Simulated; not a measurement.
# Optical response of a layer of MoO2F2 (model structure), part 2 of 2

Wanted: the polarisability per area and the absorbance of a MoO2F2 (model structure) sheet. The structure is a model built here, which may or may not match a known phase.

DFT, PBE, plane-wave PAW, default files, scalar-relativistic, independent-particle optical response without local fields.

So far: The structure; Relaxation.

## (3) Ground state and bands

First the ground state: is it a metal or has it a gap?

This step: DFT, PBE, plane-wave PAW, default files, scalar-relativistic, ground state.

The cell differs from the one that the last finished run ended in (c 31.001 → 18.560 Å).

The input, input.yaml:

```yaml
crystal:
  lattice:
    - [4.0043688988, 0.0017534485, 0.0]
    - [-0.0150540389, 4.0043409855, 0.0]
    - [0.0, 0.0, 18.56]
  atoms:
    - { symbol: Mo, position: [0.0169050229, -0.0169050229, 0.5] }
    - { symbol: F, position: [0.9238356226, 0.0761643774, 0.4041780454] }
    - { symbol: F, position: [0.9238356226, 0.0761643774, 0.5958219546] }
    - { symbol: O, position: [0.4446912238, 0.0322720619, 0.5] }
    - { symbol: O, position: [0.9677279381, 0.5553087762, 0.5] }
kpoints:
  mp_grid: { grid: [7, 7, 1] }
  band_path:
    path:
      - [0.0, 0.0, 0.0]
      - [-0.49834474, -0.49834474, 0.0]
      - [0.49834474, -0.50165526, 0.0]
      - [0.5, -0.5, 0.0]
      - [0.0, 0.0, 0.0]
    npoints: 15
scf:
  occupations: { method: fermi_dirac, width: 0.05 }
  n_extra_bands: 9
hamiltonian:
  xc: pbe
  pseudopotentials: { kind: paw }
output:
  forces: true
  stress: true
  populations: true
  write_bands: true
  write_density: true
  write_potential: true
  elf: true
  volumetric_format: npy
```

Started as:

```console
dft run input.yaml --threads 4 --pin off --max-ram 8192MiB --backend cpu --events-out ev --progress --plain --runs-dir out
```

Numbers of over 12 decimals in the logs are rounded to 6 here.

What it wrote:

```text
[...]
Crystal: 5 atoms, lattice volume = 297.607 Å³
Basis set: ecut = 420 eV, 5843 PW (Γ), exchange–correlation on 54×54×250 points (8 copies of the dense FFT grid, shifted against one another)
Bands: 29, of which v1, the nominal top of the filled ones, is band 20 counted from 1 (19 counted from 0)
Symmetry: 4 space group operations
[...]
k-points: 16 of 49 (time reversal used)
[...]
SCF iter   1: F=—  HF=-7708.503816 eV  |F-HF|=—  |Δ(HF+E_count)|=         —  Δρ=2.01e-3  dr2=6.47e-3  ethr=1.77e-3  ⟨swp⟩=7.4  Hψ=2378  notcnv=0  defer=8
[...]
SCF iter   8: F=-7708.508499 eV  HF=-7708.508499 eV  |F-HF|=2.15e-8  |Δ(HF+E_count)|=   1.75e-7  Δρ=9.24e-7  dr2=1.52e-9  ethr=8.62e-11  ⟨swp⟩=10.7  Hψ=2989  notcnv=0
SCF 1 converged in 8 iterations: F = -7708.508499 eV  dr2 = 1.52e-9
[...]
NSCF: frozen V_eff on 61 k-points
WARN: The output density's exchange-correlation potential varies sharply where the density is thin. Do not read a vacuum level from v_tot or v_xc, or from such a field of the output density. On a cell that repeats whose density bears no net charge and no dipole along the vacuum's axis use v_es (v_loc + v_h of the components); under efield.dipole_correction with no amplitude use v_es + v_field, which holds any externa [...]
SCF converged after 8 iterations
an eigenvalue changed by more than its tolerance at an iteration that met the thresholds in force, so the SCF went on 1 time: the last check found none over its tolerance
Free energy (F): -7708.508499 eV
[...]
Internal energy: -7708.508499 eV  (E = F + TS)
E sigma→0 (E₀):  -7708.508499 eV
Fermi energy:    -4.518032 eV
[...]
--- Forces (eV/Å), atoms counted from 1 ---
  atom   1  Mo    -0.00206316     0.00205452     0.00000000
  atom   2  F      0.00004382    -0.00004364     0.00050811
  atom   3  F      0.00004382    -0.00004364    -0.00050811
  atom   4  O      0.00189329    -0.00008403     0.00000000
  atom   5  O      0.00009198    -0.00189292     0.00000000
  max |Σ_I F_I| component: 9.75e-6 eV/Å
--- Stress (GPa, compression-positive) ---
        0.025108      -0.000420      -0.000000
       -0.000420       0.025105       0.000000
       -0.000000       0.000000      -0.001973
  P = ⅓ Tr σ = 0.0161 GPa (0.161 kbar)
--- Band table (eV; the first three rows and the last of 16) ---
  k-point 0: bands = [... 16 lower, -7.9616, -7.5514, -7.4759, -7.3518, -2.8528, -2.6710, -2.4444, -0.5823, ... 5 higher]
  k-point 1: bands = [... 16 lower, -7.8214, -7.5232, -7.4147, -7.1998, -2.8588, -2.6336, -2.3515, -0.4133, ... 5 higher]
  k-point 2: bands = [... 16 lower, -7.7429, -7.5441, -7.1131, -7.0936, -2.5946, -2.5180, -2.0623, -0.4205, ... 5 higher]
  k-point 15: bands = [... 16 lower, -7.9988, -6.9270, -6.8365, -6.0966, -1.8549, -1.7515, -1.7320, 1.4617, ... 5 higher]
--- Löwdin populations: 5 sites ---
  site symbol       q [e]
     0     Mo     12.1802
     1      F      7.3548
     2      F      7.3548
     3      O      6.4488
     4      O      6.4488
  spilling = 0.005317 (of n_electrons = 40.000000)
```

Run time: 2.7 s. Hardware: 4 threads of AMD EPYC 9R45, shared host; peak memory 0.74 GiB; 10 s of CPU time.

Read-outs, printed or worked out from the files:

- free energy: -7708.5085 eV
- Fermi energy: -4.518 eV
- gap by band count: 3.146 eV
- electrons: 40
- symmetry operations: 4
- gap on the k-mesh: 3.146 eV
- gap on the path: 3.053 eV
- least direct gap on the path: 4.084 eV

There is a gap, 3.05 eV on the path, so no carriers' term is needed.

Electronic bands along the path, in eV, zero at the Fermi level; v1 is the highest filled band, c1 the lowest empty one:

```
          point     v4     v3     v2     v1    c1    c2    c3    c4
              Γ  -3.44  -3.03  -2.96  -2.83  1.67  1.85  2.07  3.94
0.53 of the way  -3.38  -2.67  -2.57  -2.16  2.11  2.20  2.52  5.32
              X  -3.49  -2.39  -2.28  -1.51  2.71  2.81  2.87  6.03
0.53 of the way  -3.18  -3.06  -2.58  -2.35  1.95  2.51  2.79  4.08
             A1  -3.49  -2.39  -2.28  -1.51  2.71  2.81  2.87  6.03
0.47 of the way  -3.49  -2.39  -2.28  -1.51  2.71  2.81  2.87  6.03
              Y  -3.49  -2.39  -2.28  -1.51  2.71  2.81  2.87  6.03
0.47 of the way  -3.38  -2.66  -2.59  -2.10  2.20  2.31  2.44  5.43
              Γ  -3.44  -3.03  -2.96  -2.83  1.67  1.85  2.07  3.94
```

Electrostatic potential energy in the ca plane at fractional y = 0.032, with atoms of Mo and F and O within 0.2 Å of it. With pseudopotentials it is smooth inside the atoms' cores, unlike the true potential.

Ten even steps from '0' (-48 eV) to '9' (3 eV), each cell a mean:
```
99999999999999996004300051029999999999999999
99999999999999998437633575369999999999999999
99999999999999999999877899999999999999999999
99999999999999999999854799999999999999999999
99999999999999999999700399999999999999999999
99999999999999999999710499999999999999999999
99999999999999999998743689999999999999999999
99999999999999999987400168899999999999999999
99999999999999998335100044269999999999999999
```
Atoms in or near the plane, at fractional coordinates: Mo at (0.50, 0.02), F at (0.40, 0.92), F at (0.60, 0.92), O at (0.50, 0.44).

Valence density in the ca plane at fractional y = 0.032, with atoms of Mo and F and O within 0.2 Å of it. It is the smooth field of the valence electrons, not physical close to the nuclei.

Values in units of 1e0 e/Å³, 5 rows by 16 columns, each cell a mean:
```
0.0 0.0 0.0 0.0 0.0 0.2 5.0 1.8 2.1 5.0 0.4 0.0 0.0 0.0 0.0 0.0
0.0 0.0 0.0 0.0 0.0 0.0 0.3 0.4 0.5 0.3 0.0 0.0 0.0 0.0 0.0 0.0
0.0 0.0 0.0 0.0 0.0 0.0 0.0 1.9 2.9 0.0 0.0 0.0 0.0 0.0 0.0 0.0
0.0 0.0 0.0 0.0 0.0 0.0 0.1 1.0 1.4 0.1 0.0 0.0 0.0 0.0 0.0 0.0
0.0 0.0 0.0 0.0 0.0 0.1 1.8 2.5 3.4 1.8 0.2 0.0 0.0 0.0 0.0 0.0
```
Atoms in or near the plane, at fractional coordinates: Mo at (0.50, 0.02), F at (0.40, 0.92), F at (0.60, 0.92), O at (0.50, 0.44).

## (4) Spectrum

With the density converged, the vertical transitions are summed over the zone.

This step: DFT, PBE, plane-wave PAW, default files, scalar-relativistic, independent-particle optical response without local fields.

input.yaml, the sections that differ from step 3:

```yaml
kpoints:
  mp_grid: { grid: [7, 7, 1] }
scf:
  occupations: { method: fixed }
output:
  optics:
    e_range: [0, 20]
    de: 0.05
    sigma: 0.05
    nscf_kmesh: { grid: [10, 10, 1] }
    bands: { spectra_wanted_up_to: 20 }
# crystal, hamiltonian: as in step 3
```

What it wrote:

```text
[...]
Crystal: 5 atoms, lattice volume = 297.607 Å³
Basis set: ecut = 420 eV, 5843 PW (Γ)
Bands: 25, of which v1, the nominal top of the filled ones, is band 20 counted from 1 (19 counted from 0)
Symmetry: 4 space group operations
[...]
k-points: 16 of 49 (time reversal used)
[...]
SCF iter   1: F=—  HF=-7708.506001 eV  |F-HF|=—  |Δ(HF+E_count)|=         —  Δρ=2.02e-3  dr2=6.46e-3  ethr=1.77e-3  ⟨swp⟩=5.8  Hψ=1931  notcnv=0  defer=40
[...]
SCF iter   9: F=-7708.508963 eV  HF=-7708.508963 eV  |F-HF|=1.46e-11  |Δ(HF+E_count)|=   3.58e-9  Δρ=7.02e-8  dr2=7.73e-12  ethr=1.00e-12  ⟨swp⟩=8.9  Hψ=1736  notcnv=0
SCF 1 converged in 9 iterations: F = -7708.508963 eV  dr2 = 7.73e-12
[...]
output.optics: what the bands over the 87 summed would add to eps1, eps2 and the energy-loss function is held between a lower and an upper bound (8 Lanczos steps). eps1, eps2 and their loss function (loss_summed_bands) are given on every row as the summed bands alone make them. Along an axis, on a row where the two bounds hold the loss function to about 1 % of the greater of itself and 0.5 % of |1/eps|, its cell (loss_completed) is given, with the completed eps1 and eps2 that it is formed of (a cell that is left empty reads nan in the table and null in the record). The two bounds hold it so along every axis on all 401 rows up to 20.000 eV. [rest of the remark cut]
SCF converged after 9 iterations
Free energy (F): -7708.508963 eV
[...]
Internal energy: -7708.508963 eV  (E = F + TS)
E sigma→0 (E₀):  -7708.508963 eV
Fermi energy:    -6.096669 eV
[...]
--- Band table (eV; the first three rows and the last of 16) ---
  k-point 0: bands = [... 16 lower, -7.9617, -7.5514, -7.4760, -7.3519, -2.8528, -2.6710, -2.4444, -0.5824, ... 1 higher]
  k-point 1: bands = [... 16 lower, -7.8214, -7.5232, -7.4147, -7.1999, -2.8588, -2.6336, -2.3515, -0.4134, ... 1 higher]
  k-point 2: bands = [... 16 lower, -7.7430, -7.5441, -7.1131, -7.0936, -2.5946, -2.5180, -2.0623, -0.4206, ... 1 higher]
  k-point 15: bands = [... 16 lower, -7.9988, -6.9270, -6.8365, -6.0967, -1.8549, -1.7515, -1.7320, 1.4618, ... 1 higher]
```

Elapsed: 17 s, on 4 threads; peak memory 1.4 GiB.

Numbers from this step:

| Quantity | Value |
| --- | --- |
| static polarisability along x | 1.368 Å |
| onset (0.5 % absorbance, or the direct gap if higher) | 4.134 eV |
| strongest absorbance peak | 5.075 eV |
| peak absorbance | 26.08 % |
| least direct gap on the mesh | 4.134 eV |
| bands summed | 87 |
| spectra valid up to | 27.05 eV |
| program's estimate of the k-sum error in Im epsilon | 0.13 % |
| electrons in the f-sum | 20.46 |

The absorbance of the free sheet, E ∥ x or y has structure finer than the step of the table below, so its rows give means over 0.5 eV, whole bins alone (the curve runs from 0 to 20 eV). Peaks (eV: height): 4.40: 16.7, 5.05: 25.6, 7.15: 16.4.

Table of absorbance of the free sheet, E ∥ x or y by photon energy; means over each step:

| photon energy (eV) | absorbance of the free sheet, E ∥ x or y (%) |
| --- | --- |
| 3.5 | 0 |
| 4.0 | 1.56 |
| 4.5 | 9.08 |
| 5.0 | 13.7 |
| 5.5 | 3.51 |
| 6.0 | 1.99 |
| 6.5 | 2.43 |
| 7.0 | 8.21 |
| 7.5 | 7.74 |
| 8.0 | 5.56 |
| 8.5 | 4.87 |
| 9.0 | 5.19 |
| 9.5 | 4.30 |
| 10.0 | 3.33 |
| 10.5 | 2.79 |
| 11.0 | 2.52 |
| 11.5 | 2.49 |
| 12.0 | 2.41 |
| 12.5 | 2.43 |
| 13.0 | 2.07 |
| 13.5 | 2.69 |
| 14.0 | 2.57 |
| 14.5 | 2.45 |
| 15.0 | 2.65 |
| 15.5 | 3.19 |
| 16.0 | 3.46 |
| 16.5 | 3.11 |
| 17.0 | 3.68 |
| 17.5 | 3.86 |
| 18.0 | 3.82 |
| 18.5 | 3.63 |
| 19.0 | 4.19 |
| 19.5 | 4.68 |

The Im polarisability per area, E ∥ x or y has structure finer than the step of the table below, so its rows give means over 1 eV, whole bins alone (the curve runs from 0 to 20 eV). Peaks (eV: height): 4.4: 7.25, 5.0: 11.0, 7.2: 4.36.

The Im polarisability per area, E ∥ x or y by photon energy; means over each step:

photon energy (eV), Im polarisability per area, E ∥ x or y (Å) and a bar:
```
        3        0.0 
        4        1.6 #############
        5        3.6 ##############################
        6        0.6 #####
        7        1.7 ##############
        8        1.2 ##########
        9        0.9 ########
       10        0.6 #####
       11        0.4 ###
       12        0.3 ###
       13        0.3 ##
       14        0.3 ###
       15        0.3 ##
       16        0.3 ###
       17        0.3 ###
       18        0.4 ###
       19        0.4 ###
```

Table of Re polarisability per area, E ∥ x or y by photon energy:

photon energy (eV), Re polarisability per area, E ∥ x or y (Å) and a bar from the least value:
```
      0.0       1.37 ##############
      0.5       1.38 ##############
      1.0       1.41 ###############
      1.5       1.46 ###############
      2.0       1.56 ###############
      2.5       1.70 ################
      3.0       1.94 #################
      3.5       2.40 ###################
      4.0       4.10 ############################
      4.5       0.08 ########
      5.0       4.56 ##############################
      5.5      -1.56 
      6.0      -0.19 #######
      6.5       0.73 ###########
      7.0       1.88 #################
      7.5      -0.38 ######
      8.0      -0.62 #####
      8.5      -0.29 ######
      9.0      -0.34 ######
      9.5      -0.52 #####
     10.0      -0.44 ######
     10.5      -0.33 ######
     11.0      -0.26 ######
     11.5      -0.19 #######
     12.0      -0.12 #######
     12.5      -0.11 #######
     13.0      -0.06 #######
     13.5      -0.02 ########
     14.0      -0.01 ########
     14.5      -0.01 ########
     15.0       0.09 ########
     15.5       0.00 ########
     16.0      -0.02 ########
     16.5       0.08 ########
     17.0       0.05 ########
     17.5       0.08 ########
     18.0       0.03 ########
     18.5       0.03 ########
     19.0       0.02 ########
     19.5       0.10 ########
     20.0      -0.07 #######
```

## (5) Static response with local fields

A static field by perturbation theory: the induced potential is included, and the Born charges come with it.

This step: DFT, PBE, plane-wave PAW, default files, scalar-relativistic, static field response by perturbation theory with local fields.

input.yaml: that of step 4 with these lines changed.

```diff
@@ -11,2 +11,3 @@
     - { symbol: O, position: [0.9677279381, 0.5553087762, 0.5] }
+  periodic: [true, true, false]
 kpoints:
@@ -18,8 +19,2 @@
   pseudopotentials: { kind: paw }
-output:
-  optics:
-    e_range: [0, 20]
-    de: 0.05
-    sigma: 0.05
-    nscf_kmesh: { grid: [10, 10, 1] }
-    bands: { spectra_wanted_up_to: 20 }
+dielectric: {}
```

What it wrote:

```text
[...]
Warning: crystal.symmetry: narrowed to the stabiliser of the run's FFT grids — unitary ops 4 → 2. A dielectric: run reduces its k-points by its symmetry operations and, unless it solves one direction alone, fills in the field directions that it does not solve by them, which is exact only for operations that map its FFT grids onto themselves: under any other, a row that it fills in would bear another direction's share of the grids' error, or an atom's Born charges a like atom's. Excluded: 2 operations. The run can therefore solve more perturbations, solve them on more k-points, or both, and cost more. [rest of the remark cut]
[...]
Crystal: 5 atoms, lattice volume = 495.700 Å³
Basis set: ecut = 420 eV, 9687 PW (Γ), exchange–correlation on 54×54×432 points (8 copies of the dense FFT grid, shifted against one another)
Bands: 25, of which v1, the nominal top of the filled ones, is band 20 counted from 1 (19 counted from 0)
Symmetry: 4 space group operations
k-points: 25 of 49 (irreducible under 1 space group operation, time reversal used)
[...]
SCF iter   1: F=—  HF=-7708.505438 eV  |F-HF|=—  |Δ(HF+E_count)|=         —  Δρ=1.56e-3  dr2=6.47e-3  ethr=1.77e-3  ⟨swp⟩=7.0  Hψ=3513  notcnv=0  defer=70
[...]
SCF iter   9: F=-7708.508555 eV  HF=-7708.508555 eV  |F-HF|=3.44e-10  |Δ(HF+E_count)|=   3.53e-8  Δρ=7.60e-8  dr2=1.09e-11  ethr=1.00e-12  ⟨swp⟩=16.3  Hψ=2890  notcnv=0
SCF 1 converged in 9 iterations: F = -7708.508555 eV  dr2 = 1.09e-11
[...]
DFPT response loops at Γ: preconditioner auto → none (the input reference at scf.mixing.eps_inf says where Resta's filter doesn't serve); β = 0.50; Broyden in place of MSR1
── the response to a field inside a basis, on 8×8×1 k-points: an SCF that follows is theirs, and a resumed run solves both again ──
Bands: 21, of which v1, the nominal top of the filled ones, is band 20 counted from 1 (19 counted from 0)
k-points: 20 of 64 (irreducible under 2 space group operations, time reversal used)
[...]
Eigensolver: Dense (20 Hₖ)
SCF iter   1: F=—  HF=-7708.501797 eV  |F-HF|=—  |Δ(HF+E_count)|=         —  Δρ=1.32e-4  dr2=2.06e-5  ethr=1.00e-1
[...]
SCF iter   5: F=-7708.501795 eV  HF=-7708.501796 eV  |F-HF|=6.27e-8  |Δ(HF+E_count)|=   3.65e-8  Δρ=4.84e-6  dr2=9.22e-8  ethr=1.32e-9
SCF 1 converged in 5 iterations: F = -7708.501795 eV  dr2 = 9.22e-8
[...]
SCF converged after 9 iterations
Free energy (F): -7708.508555 eV
[...]
Internal energy: -7708.508555 eV  (E = F + TS)
E sigma→0 (E₀):  -7708.508555 eV
Fermi energy:    -8.963310 eV
[...]
--- Band table (eV; the first three rows and the last of 25) ---
  k-point 0: bands = [... 16 lower, -10.8282, -10.4180, -10.3426, -10.2185, -5.7195, -5.5378, -5.3111, -3.4491, ... 1 higher]
  k-point 1: bands = [... 16 lower, -10.6881, -10.3899, -10.2814, -10.0666, -5.7256, -5.5004, -5.2183, -3.2801, ... 1 higher]
  k-point 2: bands = [... 16 lower, -10.6097, -10.4108, -9.9798, -9.9604, -5.4614, -5.3848, -4.9291, -3.2873, ... 1 higher]
  k-point 24: bands = [... 16 lower, -10.6589, -10.3329, -9.7573, -9.7275, -5.3088, -4.9390, -4.6490, -2.6542, ... 1 higher]
--- Dielectric response (ions clamped): 3 representative field directions + reference, inside a basis on a mesh of 64 k-points (Σ response iterations 21) ---
  ε∞ (high-frequency dielectric tensor):
        1.384849     0.044393     0.000000
        0.044393     1.385221     0.000000
        0.000000     0.000000     1.099065
  α∞ (the layer's polarisability for a field applied outside it; Å, Gaussian; ε∞ is over the cell's 30.914 Å):
        0.946745     0.109208     0.000000
        0.109208     0.947661     0.000000
        0.000000     0.000000     0.243705
  Born effective charges Z* (e; rows j = field, columns β = displacement):
    site 0:
         5.91345    0.83111    0.00000
         0.83111    5.92043    0.00000
         0.00000    0.00000    1.66926
    site 1:
        -0.58956    0.08570   -0.31118
         0.08570   -0.58884    0.30987
        -0.10138    0.10095   -0.65803
    site 2:
        -0.58956    0.08570    0.31118
         0.08570   -0.58884   -0.30987
         0.10138   -0.10095   -0.65803
    site 3:
        -4.00139   -0.30495    0.00000
        -0.71128   -0.73716    0.00000
         0.00000    0.00000   -0.17660
    site 4:
        -0.73295   -0.69756    0.00000
        -0.29123   -4.00560    0.00000
         0.00000    0.00000   -0.17660
  Z* charge neutrality: 4.233e-3 e pre-enforcement
  solved inside a basis spanned on kpoints, on 8×8×1 k-points, its susceptibility summed on 12×12×1: ε∞ is read to err by 1.9e-3, Z* by 2.0e-2 e (field_mesh: kpoints solves on kpoints); Z* is corrected for what the basis lacks
```

The job ended after 20 s (4 threads; peak memory 1.9 GiB).

Numbers from this step:

- static polarisability along x: 0.9467 Å

Polarisability per area with local fields (Å):

```
0.9467 0.1092 0.0000
0.1092 0.9477 0.0000
0.0000 0.0000 0.2437
```

Diagonal elements. Born, by row:

| atom | Z*xx (e) | Z*yy (e) | Z*zz (e) |
| --- | --- | --- | --- |
| Mo1 | 5.913 | 5.92 | 1.669 |
| F2 | -0.59 | -0.589 | -0.658 |
| F3 | -0.59 | -0.589 | -0.658 |
| O4 | -4.001 | -0.737 | -0.177 |
| O5 | -0.733 | -4.006 | -0.177 |

The principal values of the polarisability per area with local fields are 0.2437, 0.8380 and 1.0564 Å.

## (6) Summary of results

```yaml
gap_on_the_path: 3.05 eV
least_direct_gap_on_the_path: 4.08 eV
static_polarisability_along_x: 1.37 Å
onset_0p5_absorbance_or_the_direct_gap_if_higher: 4.13 eV
strongest_absorbance_peak: 5.07 eV
peak_absorbance: 26.1 %
static_polarisability_along_x_static_response_with_local_fields: 0.947 Å
```

**Reading.** At this level (PBE, independent particles) the MoO2F2 sheet has a static in-plane polarisability of 1.37 Å (0.95 Å with local fields) and absorbs 0.0 % of green light at normal incidence. The gap is indirect (3.05 eV), so absorption without phonons can begin only at the direct gap of 4.08 eV. Lines 0.05 eV wide carry a tail of absorption under the direct gap, past the threshold already at 4.02 eV. In the base run the highest peak of the absorbance is 26.1 % of normally incident light, at 5.07 eV (E ∥ x, up to 20 eV). With local fields and the functional's kernel the static response is 0.947 against 1.37 for independent particles (-31 %). In the base spectrum excitons and phonon-assisted transitions are missing, and so are local fields; PBE gaps are as a rule too small, which pulls the onset down and the polarisability up. In the base run ε includes the program's bounded estimate of what the bands above those summed add. In the base run the cell is 18.6 Å high, and the in-plane polarisability is (ε − 1) times that height over 4π; a run in another cell uses its own height.

[Logs are printed without paths, hosts, clocks, repeated set-up lines and the standing remarks that a program may print on its own settings, such as how far it seeks lower states.]

[Hosts, paths, dates, database ids (printed as entryN), source tags and the programs' standing remarks are cut or masked in the printed files.]
